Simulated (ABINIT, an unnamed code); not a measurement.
CsPbCl3 (Pm-3m), treated twice.

The structure is cubic, space group Pm-3m (No. 221). Conventional cell: a = 5.605 Å, b = 5.605 Å, c = 5.605 Å, α = 90.00°, β = 90.00°, γ = 90.00°. Nearest to Cs lie 12 Cl at 3.96 Å. Nearest to Pb lie 6 Cl at 2.80 Å. Nearest to Cl lie 2 Pb at 2.80 Å and 4 Cs at 3.96 Å. Farther neighbours and most contacts between anions are not listed.

```
Cs Pb Cl
1.0
     5.60500    0.00000    0.00000
     0.00000    5.60500    0.00000
     0.00000    0.00000    5.60500
Cs Pb Cl
1 1 3
Direct
  0.00000 0.00000 0.00000
  0.50000 0.50000 0.50000
  0.50000 0.50000 0.00000
  0.00000 0.50000 0.50000
  0.50000 0.00000 0.50000
```

The cell and positions come from the Crystallography Open Database and are kept as given unless a step says otherwise. Spin-orbit coupling is left out unless a run names it.

The first (ABINIT, G0W0 on PBE, norm-conserving files, 2×2×2 mesh, 240 bands, screening to 141.5 eV, Godby-Needs plasmon pole) moved the gap on the mesh from 1.93 eV to 3.21 eV.

What gap does the second give (ABINIT, G0W0 on PBE, norm-conserving files, 2×2×2 mesh, 551 bands, screening to 217.7 eV, Godby-Needs plasmon pole)?

3.30 eV, that is +0.09 eV from the first. More bands and a higher cutoff deepen the correlation part, unequally for the two edges.

In the G0W0 run levels were corrected at 2 k points alone, so a gap called «on the mesh» is the least over those, and an edge elsewhere would be missed.

The 2×2×2 mesh is coarse for this cell, which bears on the long-range parts of exchange and screening.

Measured cost of this study's runs, whether or not they are used above (ABINIT, PBE, CsPbCl3, 5 atoms, cutoff 32 Ha), all on 4 MPI ranks of Arm Neoverse V1, shared host:

| run | k-mesh | bands | screening cutoff | frequencies | wall time |
| --- | --- | --- | --- | --- | --- |
| SCF | 4×4×4 | – | – | – | 54 s |
| states at fixed density | 2×2×2 | 605 | – | – | 12 min |
| screening | 2×2×2 | 240 | 5.2 Ha | plasmon pole | 1.8 min |
| G0W0 self-energy | 2×2×2 | 240 | 5.2 Ha | plasmon pole | 74 s |
| screening | 2×2×2 | 551 | 8 Ha | plasmon pole | 8.1 min |
| G0W0 self-energy | 2×2×2 | 551 | 8 Ha | plasmon pole | 9.4 min |

Each time is that of one step. Some steps read the files of earlier runs, which need not all be listed here.

[Paths, hosts, dates, memory and timing lines, banners, echoed tables and standing remarks are left out of the program output.]

[Logs are printed without paths, hosts, clocks, repeated set-up lines and the standing remarks that a program may print on its own settings, such as how far it seeks lower states.]

[Runs of the session that timed out or met a known fault of the program may be left out.]

[Hosts, paths, dates, database ids (printed as entryN), source tags and the programs' standing remarks are cut or masked in the printed files.]

[G0W0 gaps are taken among the corrected bands and points alone; a level outside them can change the order at an edge.]

[Where the unnamed code stands beside ABINIT at settings called matched, ABINIT's density can come from a denser mesh and the files from another edition; pairs whose starting gaps differed by over 0.03 eV were left out, so agreement reads better than it is.]
